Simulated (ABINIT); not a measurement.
# Completion of the band sum in GW: AlP (F-43m)

Wanted: gap and time of AlP (F-43m) with truncated and completed band sums.

Program: ABINIT 10.8.3. Level of theory: PBE and many-body steps on it, plane waves. Results are calculated unless marked as measured.

### 1. The structure

The structure is cubic, space group F-43m (No. 216). Conventional cell: a = 5.473 Å, b = 5.473 Å, c = 5.473 Å, α = 90.00°, β = 90.00°, γ = 90.00°. Al has 4 P at 2.37 Å nearest. Nearest to P lie 4 Al at 2.37 Å. Farther neighbours are not listed.

The cell and positions are those that the Materials Project relaxed with its own functionals (PBE, PBE+U or r2SCAN), kept fixed.

### 2. Empty states on the mesh, 4×4×4 mesh, 182 bands

This step: ABINIT 10.8.3; DFT, PBE, plane waves, norm-conserving pseudopotentials.

The sums over transitions need many empty states on a uniform mesh; this step solves for them.

The input, run.abi:

```
acell 3*1.0 Angstrom
rprim 
  -0.000000000000 2.736483713000 2.736483713000
  2.736483713000 -0.000000000000 2.736483713000
  2.736483713000 2.736483713000 -0.000000000000
ntypat 2
znucl 13 15
natom 2
typat 1 2
xred 
  0.000000000000 0.000000000000 0.000000000000
  0.750000000000 0.750000000000 0.750000000000
pp_dirpath "pseudos"
pseudos "Al.upf, P.upf"
ecut 18
ngkpt 4 4 4
nshiftk 1
shiftk 0 0 0
kptopt 1
chksymbreak 0
irdden 1
istwfk *1
nband 182
prtvol 0
optdriver 6
gwr_task "HDIAGO"
paral_kgb 0
occopt 1
indata_prefix "in"
outdata_prefix "out"
tmpdata_prefix "tmp"
```

The run is started by

```console
$ OMP_NUM_THREADS=1 mpirun -n 8 abinit run.abi > log
```

What it wrote:

```text
.Version 10.8.3 of ABINIT. v10.8.2 released Aug 2026.

 Symmetries : space group F-4 3 m (#216); Bravais cF (face-center cubic)
[... echo of the input left out ...]
== DATASET  1 ==================================================================
-   mpi_nproc: 8, omp_nthreads: 1 (-1 if OMP is not activated)

--- !DatasetInfo
iteration_state: {dtset: 1, }
dimensions: {natom: 2, nkpt: 8, mband: 182, nsppol: 1, nspinor: 1, nspden: 1, mpw: 1036, }
cutoff_energies: {ecut:  18.0, pawecutdg:  -1.0, }
[...]
Indirect band gap semiconductor
 Fundamental gap:     1.587 (eV)
   VBM:     3.774 (eV) at k: [ 0.0000E+00,  0.0000E+00,  0.0000E+00]
   CBM:     5.362 (eV) at k: [ 5.0000E-01,  5.0000E-01,  0.0000E+00]
 Direct gap:         3.223 (eV) at k: [ 0.0000E+00,  0.0000E+00,  0.0000E+00]

== END DATASET(S) ==============================================================
================================================================================

 -outvars: echo values of variables after computation  --------
           etotal      0.0000000000E+00
            nband         182
             nkpt           8
          spgroup         216
 [... the other variables as echoed above ...]

 Calculation completed.
```

It took 4.9 s on 8 MPI ranks of Arm Neoverse N1, shared host; peak memory 0.53 GiB; 39 s of CPU time.

This step gave:

| Property | Result |
| --- | --- |
| gap | 1.587 eV |
| k of the valence top | 0, 0, 0 |
| k of the conduction bottom | 0.5, 0.5, 0 |
| least direct gap | 3.223 eV |
| k points computed | 8 |
| lowest point of the top converged band, above the valence top | 137.8456 eV |

On this mesh the gap is 1.587 eV.

The density comes from a self-consistent run that is not shown.

### 3. Screening, 4×4×4 mesh, 174 bands, screening to 228.6 eV

The RPA dielectric matrix is built and inverted for each q.

This step: RPA screening on PBE, plane waves, norm-conserving pseudopotentials.

Edit run.abi of step 2 so:

```diff
@@ -20,10 +20,11 @@
 chksymbreak 0
-irdden 1
 istwfk *1
-nband 182
-prtvol 0
-optdriver 6
-gwr_task "HDIAGO"
-paral_kgb 0
 occopt 1
+irdwfk 1
+optdriver 3
+nband 174
+ecuteps 8.4
+inclvkb 2
+awtr 1
+symchi 1
 indata_prefix "in"
```

What it wrote:

```text
.Version 10.8.3 of ABINIT. v10.8.2 released Aug 2026.

 Symmetries : space group F-4 3 m (#216); Bravais cF (face-center cubic)
[... echo of the input left out ...]
== DATASET  1 ==================================================================
-   mpi_nproc: 8, omp_nthreads: 1 (-1 if OMP is not activated)

--- !DatasetInfo
iteration_state: {dtset: 1, }
dimensions: {natom: 2, nkpt: 8, mband: 174, nsppol: 1, nspinor: 1, nspden: 1, mpw: 1036, }
cutoff_energies: {ecut:  18.0, pawecutdg:  -1.0, }
electrons: {nelect:   8.00000000E+00, charge:   0.00000000E+00, occopt:   1.00000000E+00, tsmear:   1.00000000E-02, }

 SCREENING: Calculation of the susceptibility and dielectric matrices

 Based on a program developped by R.W. Godby, V. Olevano, G. Onida, and L. Reining.
 Incorporated in ABINIT by V. Olevano, G.-M. Rignanese, and M. Torrent.
.Using double precision arithmetic ; gwpc =  8

[... cell and pseudopotentials left out ...]
--------------------------------------------------------------------------------

 ==== K-mesh for the wavefunctions ====
 Number of points in the irreducible wedge :     8
[... list of points left out ...]
 Together with 24 symmetry operations and time-reversal symmetry
 yields    64 points in the full Brillouin Zone.

 ==== Q-mesh for the screening function ====
 Number of points in the irreducible wedge :     8
[... list of points left out ...]
 Together with 24 symmetry operations and time-reversal symmetry
 yields    64 points in the full Brillouin Zone.

 setmesh: FFT mesh size selected  =    24x   24x   24
          total number of points  =        13824

 vcoul_init : cutoff-mode = AUXILIARY_FUNCTION
 q-points for optical limit:   1
     1)      0.000010    0.000020    0.000030

- screening: taking advantage of time-reversal symmetry
- Maximum band index for partially occupied states nbvw = 4
- Remaining bands to be divided among processors   nbcw = 170
- Number of bands treated by each node ~21

 Number of electrons calculated from density =    8.0000; Expected =    8.0000
 average of density, n =  0.028926
 r_s =    2.0209
 omega_plasma =   16.4058 [eV]

 calculating chi0 at frequencies [eV] :
  1    0.000000E+00    0.000000E+00
  2    0.000000E+00    1.640582E+01

--------------------------------------------------------------------------------
  q-point number  1        q = ( 0.000000, 0.000000, 0.000000) [r.l.u.]
--------------------------------------------------------------------------------
[... chi0 elements left out ...]
 For q-point:  0.000010 0.000020 0.000030
  dielectric constant =  10.7344
  dielectric constant without local fields =  12.2238

  Average fulfillment of the sum rule on Im[epsilon] for q-point    1 :     92.48  [%]
[... wings left out ...]
  q-point number  2        q = ( 0.250000, 0.000000, 0.000000) [r.l.u.]
--------------------------------------------------------------------------------
[... chi0 elements left out ...]
  Average fulfillment of the sum rule on Im[epsilon] for q-point    2 :     93.74  [%]

 [... 6 further q-points ...]
```

It took 18 s on 8 MPI ranks; peak memory 0.92 GiB.

This step gave:

| Quantity | Value |
| --- | --- |
| ε∞ with local fields, on this mesh, along the program's q direction | 10.73 |
| the same without local fields | 12.22 |
| plasma frequency | 16.41 eV |
| plane waves in the screening matrix | 331 |

Local fields lower ε∞ by 12 %. On a Γ-centred mesh this coarse the value itself is usually too large, while a short band sum pulls it down.

### 4. 174 bands

The self-energy is evaluated for the states that the input lists, and the levels follow from it, in one-shot runs by the linearised quasiparticle equation.

This step: G0W0 on PBE, plane waves, norm-conserving pseudopotentials.

Edit run.abi of step 3 so:

```diff
@@ -23,8 +23,17 @@
 irdwfk 1
-optdriver 3
+optdriver 4
 nband 174
+gwcalctyp 0
+ecutsigx 18
+symsigma 1
+nkptgw 2
+kptgw 
+  0.0000000000 0.0000000000 0.0000000000
+  0.5000000000 0.5000000000 0.0000000000
+bdgw 
+  2 8
+  3 6
 ecuteps 8.4
-inclvkb 2
-awtr 1
-symchi 1
+irdscr 1
+ppmodel 1
 indata_prefix "in"
```

What it wrote:

```text
.Version 10.8.3 of ABINIT. v10.8.2 released Aug 2026.

 Symmetries : space group F-4 3 m (#216); Bravais cF (face-center cubic)
[... echo of the input left out ...]
== DATASET  1 ==================================================================
-   mpi_nproc: 8, omp_nthreads: 1 (-1 if OMP is not activated)

--- !DatasetInfo
iteration_state: {dtset: 1, }
dimensions: {natom: 2, nkpt: 8, mband: 174, nsppol: 1, nspinor: 1, nspden: 1, mpw: 1036, }
cutoff_energies: {ecut:  18.0, pawecutdg:  -1.0, }
electrons: {nelect:   8.00000000E+00, charge:   0.00000000E+00, occopt:   1.00000000E+00, tsmear:   1.00000000E-02, }

 SIGMA: Calculation of the GW corrections

 Based on a program developped by R.W. Godby, V. Olevano, G. Onida, and L. Reining.
 Incorporated in ABINIT by V. Olevano, G.-M. Rignanese, and M. Torrent.
.Using double precision arithmetic ; gwpc =  8

[... cell and pseudopotentials left out ...]
--------------------------------------------------------------------------------

 ==== K-mesh for the wavefunctions ====
 Number of points in the irreducible wedge :     8
[... list of points left out ...]
 Together with 24 symmetry operations and time-reversal symmetry
 yields    64 points in the full Brillouin Zone.

 ==== Q-mesh for screening function ====
 Number of points in the irreducible wedge :     8
[... list of points left out ...]
 Together with 24 symmetry operations and time-reversal symmetry
 yields    64 points in the full Brillouin Zone.

 vcoul_init : cutoff-mode = AUXILIARY_FUNCTION
 q-points for optical limit:   1
     1)      0.000010    0.000020    0.000030
 setmesh: FFT mesh size selected  =    27x   27x   27
          total number of points  =        19683

 Number of electrons calculated from density =    8.0000; Expected =    8.0000
 average of density, n =  0.028926
 r_s =    2.0209
 omega_plasma =   16.4058 [eV]

 === KS Band Gaps ===
  >>>> For spin  1
   Minimum direct gap =   3.2230 [eV], located at k-point      :   0.0000  0.0000  0.0000
   Fundamental gap    =   1.5875 [eV], Top of valence bands at :   0.0000  0.0000  0.0000
                                       Bottom of conduction at :   0.5000  0.5000  0.0000
 SIGMA fundamental parameters:
 PLASMON POLE MODEL  1
 number of plane-waves for SigmaX                  965
 number of plane-waves for SigmaC and W            331
 number of plane-waves for wavefunctions           965
 number of bands                                   174
 number of independent spin polarizations            1
 number of spinorial components                      1
 number of k-points in IBZ                           8
 number of q-points in IBZ                           8
 number of symmetry operations                      24
 number of k-points in BZ                           64
 number of q-points in BZ                           64
 number of frequencies for dSigma/dE                 9
 frequency step for dSigma/dE [eV]                0.25
 number of omega for Sigma on real axis              0
 max omega for Sigma on real axis  [eV]           0.00
 zcut for avoiding poles [eV]                     0.10

 EPSILON^-1 parameters (SCR file):
 dimension of the eps^-1 matrix on file            331
 dimension of the eps^-1 matrix used               331
 number of plane-waves for wavefunctions           965
 number of bands                                   174
 number of q-points in IBZ                           8
 number of frequencies                               2
 number of real frequencies                          1
 number of imag frequencies                          1

 matrix elements of self-energy operator (all in [eV])

 Perturbative Calculation

--- !SelfEnergy_ee
iteration_state: {dtset: 1, }
kpoint     : [   0.000,    0.000,    0.000, ]
spin       : 1
KS_gap     :    3.223
QP_gap     :    4.122
Delta_QP_KS:    0.899
data: !SigmaeeData |
     Band     E0 <VxcDFT>   SigX SigC(E0)      Z dSigC/dE  Sig(E)    E-E0       E
        2   3.774 -11.888 -14.159   1.270   0.765  -0.308 -12.654  -0.765   3.009
        3   3.774 -11.888 -14.159   1.270   0.765  -0.308 -12.654  -0.765   3.009
        4   3.774 -11.888 -14.159   1.270   0.765  -0.308 -12.654  -0.765   3.009
        5   6.997 -10.045  -5.478  -4.395   0.778  -0.285  -9.911   0.134   7.131
        6   8.322  -9.511  -4.889  -4.363   0.777  -0.288  -9.310   0.201   8.523
        7   8.322  -9.511  -4.889  -4.363   0.777  -0.288  -9.310   0.201   8.523
        8   8.322  -9.511  -4.889  -4.363   0.777  -0.288  -9.310   0.201   8.523

--- !SelfEnergy_ee
iteration_state: {dtset: 1, }
kpoint     : [   0.500,    0.500,    0.000, ]
spin       : 1
KS_gap     :    3.678
QP_gap     :    4.567
Delta_QP_KS:    0.889
data: !SigmaeeData |
     Band     E0 <VxcDFT>   SigX SigC(E0)      Z dSigC/dE  Sig(E)    E-E0       E
        3   1.684 -10.947 -14.037   1.951   0.755  -0.325 -11.806  -0.859   0.824
        4   1.684 -10.947 -14.037   1.951   0.755  -0.325 -11.806  -0.859   0.824
        5   5.362  -8.245  -4.458  -3.750   0.794  -0.259  -8.215   0.030   5.391
        6   6.246  -8.972  -4.931  -3.846   0.790  -0.266  -8.818   0.154   6.401

== END DATASET(S) ==============================================================
================================================================================

 -outvars: echo values of variables after computation  --------
           etotal      0.0000000000E+00
            nband         174
             nkpt           8
          spgroup         216
 [... the other variables as echoed above ...]

 Calculation completed.
```

It took 24 s on 8 MPI ranks; peak memory 1.3 GiB.

This step gave:

| Item | Value |
| --- | --- |
| G0W0 gap on the points computed | 2.382 eV |
| starting gap on the mesh | 1.587 eV |
| k of the valence top | 0, 0, 0 |
| k of the conduction bottom | 0.5, 0.5, 0 |
| Z at the valence top | 0.765 |
| Z at the conduction bottom | 0.794 |
| least direct G0W0 gap on the computed points | 4.122 eV |

The gap on the mesh goes from 1.59 eV to 2.38 eV, a correction of +0.79 eV.

### 5. Screening, 4×4×4 mesh, 19 bands, screening to 228.6 eV

This step: RPA screening on PBE, plane waves, norm-conserving pseudopotentials.

Edit run.abi of step 4 so:

```diff
@@ -23,17 +23,8 @@
 irdwfk 1
-optdriver 4
-nband 174
-gwcalctyp 0
-ecutsigx 18
-symsigma 1
-nkptgw 2
-kptgw 
-  0.0000000000 0.0000000000 0.0000000000
-  0.5000000000 0.5000000000 0.0000000000
-bdgw 
-  2 8
-  3 6
+optdriver 3
+nband 19
 ecuteps 8.4
-irdscr 1
-ppmodel 1
+inclvkb 2
+awtr 1
+symchi 1
 indata_prefix "in"
```

What it wrote:

```text
.Version 10.8.3 of ABINIT. v10.8.2 released Aug 2026.

 Symmetries : space group F-4 3 m (#216); Bravais cF (face-center cubic)
[... echo of the input left out ...]
== DATASET  1 ==================================================================
-   mpi_nproc: 8, omp_nthreads: 1 (-1 if OMP is not activated)

--- !DatasetInfo
iteration_state: {dtset: 1, }
dimensions: {natom: 2, nkpt: 8, mband: 19, nsppol: 1, nspinor: 1, nspden: 1, mpw: 1036, }
cutoff_energies: {ecut:  18.0, pawecutdg:  -1.0, }
electrons: {nelect:   8.00000000E+00, charge:   0.00000000E+00, occopt:   1.00000000E+00, tsmear:   1.00000000E-02, }

 SCREENING: Calculation of the susceptibility and dielectric matrices

 Based on a program developped by R.W. Godby, V. Olevano, G. Onida, and L. Reining.
 Incorporated in ABINIT by V. Olevano, G.-M. Rignanese, and M. Torrent.
.Using double precision arithmetic ; gwpc =  8

[... cell and pseudopotentials left out ...]
--------------------------------------------------------------------------------

 ==== K-mesh for the wavefunctions ====
 Number of points in the irreducible wedge :     8
[... list of points left out ...]
 Together with 24 symmetry operations and time-reversal symmetry
 yields    64 points in the full Brillouin Zone.

 ==== Q-mesh for the screening function ====
 Number of points in the irreducible wedge :     8
[... list of points left out ...]
 Together with 24 symmetry operations and time-reversal symmetry
 yields    64 points in the full Brillouin Zone.

 setmesh: FFT mesh size selected  =    24x   24x   24
          total number of points  =        13824

 vcoul_init : cutoff-mode = AUXILIARY_FUNCTION
 q-points for optical limit:   1
     1)      0.000010    0.000020    0.000030

- screening: taking advantage of time-reversal symmetry
- Maximum band index for partially occupied states nbvw = 4
- Remaining bands to be divided among processors   nbcw = 15
- Number of bands treated by each node ~1

 Number of electrons calculated from density =    8.0000; Expected =    8.0000
 average of density, n =  0.028926
 r_s =    2.0209
 omega_plasma =   16.4058 [eV]

 calculating chi0 at frequencies [eV] :
  1    0.000000E+00    0.000000E+00
  2    0.000000E+00    1.640582E+01

--------------------------------------------------------------------------------
  q-point number  1        q = ( 0.000000, 0.000000, 0.000000) [r.l.u.]
--------------------------------------------------------------------------------
[... chi0 elements left out ...]
 For q-point:  0.000010 0.000020 0.000030
  dielectric constant =  10.6842
  dielectric constant without local fields =  12.2170

  Average fulfillment of the sum rule on Im[epsilon] for q-point    1 :     41.74  [%]
[... wings left out ...]
  q-point number  2        q = ( 0.250000, 0.000000, 0.000000) [r.l.u.]
--------------------------------------------------------------------------------
[... chi0 elements left out ...]
  Average fulfillment of the sum rule on Im[epsilon] for q-point    2 :     74.69  [%]

 [... 6 further q-points ...]
```

Elapsed: 4.7 s, on 8 MPI ranks; peak memory 0.6 GiB; 37 s of CPU time.

Numbers from this step:

```yaml
eps_infinity_with_local_fields_on_this_mesh_along_the_program_s_q_direction: 10.68
the_same_without_local_fields: 12.22
plasma_frequency: 16.41 eV
plane_waves_in_the_screening_matrix: 331
```

[end of part 1 of 2]

[Paths, hosts, dates, memory and timing lines, banners, echoed tables and standing remarks are left out of the program output.]

[Logs are printed without paths, hosts, clocks, repeated set-up lines and the standing remarks that a program may print on its own settings, such as how far it seeks lower states.]

[Runs of the session that timed out or met a known fault of the program may be left out.]

[Hosts, paths, dates, database ids (printed as entryN), source tags and the programs' standing remarks are cut or masked in the printed files.]

[G0W0 gaps are taken among the corrected bands and points alone; a level outside them can change the order at an edge.]

[Where the unnamed code stands beside ABINIT at settings called matched, ABINIT's density can come from a denser mesh and the files from another edition; pairs whose starting gaps differed by over 0.03 eV were left out, so agreement reads better than it is.]
